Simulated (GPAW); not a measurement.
**How AgI (Iodargyrite) absorbs and reflects light**

Aim: the dielectric function of AgI (Iodargyrite), and the optical constants that follow from it. The cell comes from an older database entry, whose edges can differ from later determinations, mostly by under a per cent.

Method: DFT, PBE, plane-wave PAW (GPAW data sets), scalar-relativistic, RPA, optical limit, in GPAW 26.7.0.

The database entry behind the starting cell is an old determination (1935), so it need not match the best structure at ambient conditions.

## 1. The structure

It takes space group P6_3mc (No. 186, hexagonal). Conventional cell: a = 4.590 Å, b = 4.590 Å, c = 7.520 Å, α = 90.00°, β = 90.00°, γ = 120.00°. Nearest to I lie 4 Ag at 2.78 to 2.82 Å. Ag has 4 I at 2.78 to 2.82 Å nearest. Farther neighbours and most contacts between anions are not listed.

As a file:

```cif
data_structure
_symmetry_space_group_name_H-M 'P6_3mc'
_symmetry_Int_Tables_number 186
_cell_length_a 4.5900
_cell_length_b 4.5900
_cell_length_c 7.5200
_cell_angle_alpha 90.000
_cell_angle_beta 90.000
_cell_angle_gamma 120.000
_cell_volume 137.21
loop_
_atom_site_label
_atom_site_type_symbol
_atom_site_symmetry_multiplicity
_atom_site_Wyckoff_symbol
_atom_site_fract_x
_atom_site_fract_y
_atom_site_fract_z
_atom_site_occupancy
I1 I 2 b 0.33333 0.66667 0.50000 1
Ag1 Ag 2 b 0.33333 0.66667 0.13000 1
```

## 2. Ground state

The self-consistent density comes first; it also tells whether there is a gap, which decides the occupations and the need for a Drude term.

This step: DFT, PBE, plane-wave PAW (GPAW data sets), scalar-relativistic, ground state (GPAW 26.7.0).

gs.py

```python
from ase import Atoms
from ase.dft.bandgap import bandgap
from gpaw import GPAW, PW, FermiDirac

atoms = Atoms(['I', 'I', 'Ag', 'Ag'],
              cell=[[4.590000000017, 0.000000000000, 0.000000000000],
                    [-2.295000000008, 3.975056603385, 0.000000000000],
                    [0.000000000000, 0.000000000000, 7.520000000000]],
              scaled_positions=[[0.333333333333, 0.666666666667, 0.500000000000],
                                [0.666666666667, 0.333333333333, 0.000000000000],
                                [0.333333333333, 0.666666666667, 0.130000000000],
                                [0.666666666667, 0.333333333333, 0.630000000000]],
              pbc=[True, True, True])
atoms.calc = GPAW(mode=PW(500), xc='PBE', kpts={'size': (6, 6, 3), 'gamma': True},
                  occupations=FermiDirac(0.05), maxiter=150, txt='gs.txt')
print('energy (eV)', atoms.get_potential_energy())
print('Fermi level (eV)', atoms.calc.get_fermi_level())
print('valence electrons', atoms.calc.get_number_of_electrons())
print('gap (eV)', bandgap(atoms.calc, output=None)[0])
print('direct gap (eV)', bandgap(atoms.calc, direct=True, output=None)[0])
atoms.calc.write('gs.gpw')
```

Launch:

```bash
$ OMP_NUM_THREADS=1 python gs.py
```

Numbers of over 12 decimals in the logs are rounded to 6 here.

The program printed:

```text
__  _  _
 | _ |_)|_||  |
 |__||  | ||/\| - 26.7.0

Versions:
  Python: 3.12.14
  ASE:    3.29.0
  Numpy:  2.5.5
  Scipy:  1.18.1
  Libxc:  7.0.0

Input parameters:
  mode=PW(ecut=500.0),
  kpts=MonkhorstPack(size=(6, 6, 3), gamma=True),
  maxiter=150,
  occupations=Occupations(name='fermi-dirac', width=0.05, fixmagmom=False),
  xc=XC(name='PBE')

Diagonalizing LCAO Hamiltonian
Converting LCAO to pw mode

            Ag
        I

        Ag

            I

Atoms  # Å, Bohr magnetons
|   | symbol |         x |        y |        z |    initial magnetic moments |
| 0 |      I | -0.000000 | 2.650038 | 3.760000 | ( 0.0000,  0.0000,  0.0000) |
| 1 |      I |  2.295000 | 1.325019 | 0.000000 | ( 0.0000,  0.0000,  0.0000) |
| 2 |     Ag | -0.000000 | 2.650038 | 0.977600 | ( 0.0000,  0.0000,  0.0000) |
| 3 |     Ag |  2.295000 | 1.325019 | 4.737600 | ( 0.0000,  0.0000,  0.0000) |

Unit cell  # Å
| periodic |         x |        y |        z |  lengths |     angles |
|      yes |  4.590000 | 0.000000 | 0.000000 | 4.590000 |  90.000000 |
|      yes | -2.295000 | 3.975057 | 0.000000 | 4.590000 |  90.000000 |
|      yes |  0.000000 | 0.000000 | 7.520000 | 7.520000 | 120.000000 |

Number of symmetries: 6
Symmetry operations  # r_c * U_cc + t_c -> r_c
|   | kind |            matrix            |
| 0 |  σ   |  1, 1, 0,  0,-1, 0,  0, 0, 1 |
| 1 |  E   |  1, 0, 0,  0, 1, 0,  0, 0, 1 |
| 2 |  C3  |  0, 1, 0, -1,-1, 0,  0, 0, 1 |
| 3 |  σ   |  0,-1, 0, -1, 0, 0,  0, 0, 1 |
| 4 |  σ   | -1, 0, 0,  1, 1, 0,  0, 0, 1 |
| 5 |  C3  | -1,-1, 0,  1, 0, 0,  0, 0, 1 |

BZ-sampling:
  Number of BZ points: 108
  Number of IBZ points: 17

  Monkhorst-Pack size: [6, 6, 3]
  Monkhorst-Pack shift: [0.083333, 0.083333, 0.0]

K-points  # in reciprocal-cell coordinates
|     |                                coordinates |     weight |
|   0 | (  0.00000000,   0.00000000,   0.00000000) | 0.00925926 |
|   1 | (  0.00000000,   0.00000000,   0.33333333) | 0.01851852 |
|   2 | (  0.16666667,   0.00000000,  -0.33333333) | 0.05555556 |
|   3 | (  0.16666667,   0.00000000,   0.00000000) | 0.05555556 |
|   4 | (  0.16666667,   0.00000000,   0.33333333) | 0.05555556 |
|   5 | (  0.33333333,  -0.16666667,   0.00000000) | 0.05555556 |
|   6 | (  0.33333333,  -0.16666667,   0.33333333) | 0.11111111 |
|   7 | (  0.33333333,   0.00000000,  -0.33333333) | 0.05555556 |
|   8 | (  0.33333333,   0.00000000,   0.00000000) | 0.05555556 |
|   9 | (  0.33333333,   0.00000000,   0.33333333) | 0.05555556 |
| ... |                                            |            |
|  16 | (  0.50000000,   0.50000000,   0.33333333) | 0.05555556 |

Plane wave coefficients: 3526
Cutoff: 500.0 eV

Spin-components: 1 (collinear spins)
Bands:           32
Projectors:      22
Spin-degeneracy: 2
Datatype:        complex128

Parallelization:
  kpt:    1
  domain: 1
  band:   1

Density:
  Valence electrons: 48.0
  Components: 1
  Grid points: [24 24 40]
  Charge: 0.0  # |e|

Potential:
  Grid points: [24 24 40]

species:
  I:
    name:    Iodine
    id:
    Z:       53.0
    valence: 7
    core:    46
    charge:  0.0  # [|e|]
    compensation charges:
      type: gauss
      rc: 0.37  # [Å]
      lmax: 2
    cutoffs:
      filter: 2.06  # [Å]
      core: 2.90  # [Å]
    projectors
    | kind |    occ | energy [eV] | rcut [Å] |
    |   5s |  2.000 |     -17.382 |    1.164 |
    |   5p |  5.000 |      -7.088 |    1.164 |
    |    s |        |       9.829 |    1.164 |
    |    p |        |      20.123 |    1.164 |
    |    d |        |       0.000 |    1.164 |

    Using partial waves for I as LCAO basis

  Ag:
    name:    Silver
    id:
    Z:       47.0
    valence: 17
    core:    30
    charge:  0.0  # [|e|]
    compensation charges:
      type: gauss
      rc: 0.40  # [Å]
      lmax: 2
    cutoffs:
      filter: 2.35  # [Å]
      core: 2.19  # [Å]
    projectors
    | kind |    occ | energy [eV] | rcut [Å] |
    |   5s |  1.000 |      -4.401 |    1.286 |
    |   4p |  6.000 |     -58.577 |    1.328 |
    |   5p |  0.000 |      -0.738 |    1.328 |
    |   4d | 10.000 |      -7.446 |    1.180 |
    |    s |        |      22.811 |    1.286 |
    |    d |        |      19.766 |    1.180 |

    Using partial waves for Ag as LCAO basis

Reference energy: -676277.244040  # eV

eigensolver:
  PPCG
  Converge bands: occupied
  niter=2

density mixing:
  MSR1-Mixer
  Pratt-step length: 0.05
  Maximum mixing coefficient: 0.75
  Old densities: 10
  SVD Regularization: 0.005
  Good broyden scale: 1.0
  Trust region scale: 1.0
  Backstep threshold: 4.0
  History deletion threshold: 6.0
  Fourier metric: weight=20.0, sigma=0.015

occupation numbers:
  Fermi-Dirac:
    width: 0.0500  # eV

poisson solver:
  ecut: 4000.0  # eV

xc functional:
  name: PBE with 2 nearest neighbor stencil

convergence criteria:
- Maximum [total energy] change in last 3 cyles: 0.0005 eV / valence electron
- Maximum integral of absolute [dens]ity change: 0.0001 electrons / valence electron
- Maximum integral of absolute [eigenst]ate change: 4e-08 eV^2 / valence electron
maximum number of iterations: 150

SCF iterations
|iter     |      energy | eigst |  dens |
|iter:   1||   -9.855393 | -0.57 |       |
|iter:   2||   -9.819389 | -2.71 | -1.62 |
|iter:   3||   -9.715181 | -1.96 | -1.65 |
|iter:   4||   -9.711995 | -3.23 | -2.00 |
|iter:   5||   -9.712078c| -3.99 | -2.35 |
|iter:   6||   -9.712116c| -5.71 | -3.33 |
|iter:   7||   -9.712123c| -6.78 | -3.74 |
|iter:   8||   -9.712123c| -7.53c| -4.83c|

Converged in 8 steps
SCF loop duration: 25.890 s (3.236 s/step)
Energy contributions relative to reference atoms: (reference = -676277.244040)

Energy contributions:
  Kinetic:          19.291504
  Coulomb:         -19.100423
  Zero:              0.155400
  External:          0.000000
  Xc:              -10.058603
  Entropy:          -0.000000
  Spinorbit:         0.000000
  ----------------------------
  Free energy:      -9.712123
  Extrapolated:     -9.712123

dipole moment: (0.000021, 0.000036, -39.886047)  # |e|*Ang

Fermi level: 3.729
Eigenvalues  # (at kpt = [0.000, 0.000, 0.000])
| band index |      eig [eV] | occ [0-2] |
|          0 |       -51.053 |     2.000 |
|        ... |               |           |
|         16 |         0.022 |     2.000 |
|         17 |         0.022 |     2.000 |
|         18 |         0.109 |     2.000 |
|         19 |         2.266 |     2.000 |
|         20 |         2.266 |     2.000 |
|         21 |         2.981 |     2.000 |
|         22 |         3.016 |     2.000 |
|         23 |         3.016 |     2.000 |
|         24 |         4.390 |     0.000 |
|         25 |         5.708 |     0.000 |
|         26 |         8.796 |     0.000 |
|         27 |         8.796 |     0.000 |
|         28 |         8.927 |     0.000 |
|         29 |         9.726 |     0.000 |
|         30 |         9.726 |     0.000 |
|         31 |        10.374 |     0.000 |

Gap: 1.374 eV
Transition (v -> c):
  (s=0, k=0, n=23, [0.00, 0.00, 0.00]) -> (s=0, k=0, n=24, [0.00, 0.00, 0.00])
No difference between direct/indirect transitions

--- standard output ---
energy (eV) -9.712123
Fermi level (eV) 3.729205
valence electrons 48.0
gap (eV) 1.373721
direct gap (eV) 1.373721
```

It took 29 s on 1 thread of Arm Neoverse V1, shared host; peak memory 0.2 GiB.

Numbers from this step:

```
energy                 : -9.712 eV
Fermi energy           : 3.729 eV
gap on the k-mesh      : 1.374 eV
direct gap on the mesh : 1.374 eV
electrons              : 48
```

There is a gap, 1.37 eV on this mesh (points off the mesh can give less), so no carriers' term is needed.

## 3. Bands for the response

At the fixed density, many empty bands are solved on the mesh of the response, since the spectrum sums over them.

This step: DFT, PBE, plane-wave PAW (GPAW data sets), scalar-relativistic, bands at fixed density (GPAW 26.7.0).

nscf.py

```python
from ase.dft.bandgap import bandgap
from gpaw import GPAW, FermiDirac

calc = GPAW('gs.gpw').fixed_density(kpts={'size': (8, 8, 4), 'gamma': True}, nbands=93, convergence={'bands': 87},
                                    occupations=FermiDirac(0.001), txt='nscf.txt')
print('gap (eV)', bandgap(calc, output=None)[0])
print('direct gap (eV)', bandgap(calc, direct=True, output=None)[0])
print('top band over the Fermi level (eV)', min(calc.get_eigenvalues(kpt=k)[86] for k in range(len(calc.get_ibz_k_points()))) - calc.get_fermi_level())
calc.write('full.gpw', mode='all')
```

Launch:

```bash
$ OMP_NUM_THREADS=1 python nscf.py
```

The program printed:

```text
Diagonalizing LCAO Hamiltonian
Converting LCAO to pw mode
convergence criteria:
- Maximum integral of absolute [eigenst]ate change: 4e-08 eV^2 / valence electron
maximum number of iterations: 150

SCF iterations
|iter     |      energy | eigst |  dens |
|iter:   1||             | +3.58 |       |
|iter:   2||             | +2.31 |       |
|iter:   3||             | +1.33 |       |
|iter:   4||             | +0.26 |       |
|iter:   5||             | -0.67 |       |
|iter:   6||             | -1.39 |       |
|iter:   7||             | -2.02 |       |
|iter:   8||             | -2.60 |       |
|iter:   9||             | -3.18 |       |
|iter:  10||             | -3.74 |       |
|iter:  11||             | -4.31 |       |
|iter:  12||             | -4.87 |       |
|iter:  13||             | -5.41 |       |
|iter:  14||             | -5.94 |       |
|iter:  15||             | -6.45 |       |
|iter:  16||             | -6.84 |       |
|iter:  17||             | -7.20 |       |
|iter:  18||             | -7.47c|       |
SCF steps: 18
  __  _  _
 | _ |_)|_||  |
 |__||  | ||/\| - 26.7.0

Versions:
  Python: 3.12.14
  ASE:    3.29.0
  Numpy:  2.5.5
  Scipy:  1.18.1
  Libxc:  7.0.0

Input parameters:
  mode=PW(ecut=500.0),
  convergence={'bands': 87},
  gpts=array([24, 24, 40]),
  kpts=MonkhorstPack(size=(8, 8, 4), gamma=True),
  maxiter=150,
  nbands=93,
  occupations=Occupations(name='fermi-dirac', width=0.001, fixmagmom=False),
  parallel={},
  xc=XC(name='PBE')

--- standard output ---
gap (eV) 1.373721
direct gap (eV) 1.373721
top band over the Fermi level (eV) 30.345981
```

Run time: 5.9 min. Hardware: 1 thread; peak memory 0.39 GiB.

## 4. Dielectric function, RPA

Transitions between filled and empty bands, summed over the zone, give the optical response, so mesh, band count and broadening shape it.

The induced potential is part of this response.

This step: DFT, PBE, plane-wave PAW (GPAW data sets), scalar-relativistic, RPA, optical limit (GPAW 26.7.0).

df.py

```python
from gpaw.response.df import DielectricFunction

df = DielectricFunction('full.gpw', frequencies={'type': 'nonlinear', 'domega0': 0.03, 'omega2': 8},
                        ecut=60,
                        eta=0.15,
                        nbands=87,
                        txt='df.txt')
for direction in ['x', 'z']:
    df.get_dielectric_function(xc='RPA', direction=direction, filename=f'df_{direction}.csv')
```

Launch:

```bash
$ OMP_NUM_THREADS=1 python df.py
```

The program printed:

```text
Using integrator: PointIntegrator
NonLinearFrequencyDescriptor(from 0.000 to 88.070 eV, 529 points)
Nonperiodic BCs:  [False False False]
Using integrator: PointIntegrator
NonLinearFrequencyDescriptor(from 0.000 to 88.070 eV, 529 points)
Nonperiodic BCs:  [False False False]

Calculating chi0 body with:
    Ground state adapter containing:
    Number of spins: 1
    Number of kpoints: 256
    Number of irreducible kpoints: 35
    Number of completely occupied states: 24
    Number of partially occupied states: 24

    Linear response parametrization:
    q_c: [0.0, 0.0, 0.0]
    Number of frequency points: 529
    Planewave cutoff: 60.0
    Number of bands: 87
    Number of planewaves: 135
    Broadening (eta): 0.15

Integrating chi0 body.

Symmetries of q_c:
    Direct symmetries (Uq -> q): 6
    Indirect symmetries (TUq -> q): 6
In total 12 allowed symmetries.

35 groups of equivalent kpoints. 86.328125% reduction.

Integral kind: spectral function

Calculating chi0 optical extensions with:
    Ground state adapter containing:
    Number of spins: 1
    Number of kpoints: 256
    Number of irreducible kpoints: 35
    Number of completely occupied states: 24
    Number of partially occupied states: 24

    Linear response parametrization:
    Number of frequency points: 529
    Planewave cutoff: 60.0
    Number of bands: 87
    Number of planewaves: 135
    Broadening (eta): 0.15
Integrating chi0 head and wings.

Symmetries of q_c:
    Direct symmetries (Uq -> q): 6
    Indirect symmetries (TUq -> q): 6
In total 12 allowed symmetries.

35 groups of equivalent kpoints. 86.328125% reduction.

Integral kind: spectral function wings
```

Wall time 58 s (1 thread); peak memory 0.71 GiB.

This step gave:

```
electronic dielectric constant ε∞, mean over x, y and z (by symmetry where fewer were run) : 4.942
main peak of Im epsilon, first axis                                                        : 6.135 eV
```

[end of part 1 of 2]

[Machine, clock and banner lines and Python warnings are left out of the logs.]

[Logs are printed without paths, hosts, clocks, repeated set-up lines and the standing remarks that a program may print on its own settings, such as how far it seeks lower states.]

[Hosts, paths, dates, database ids (printed as entryN), source tags and the programs' standing remarks are cut or masked in the printed files.]
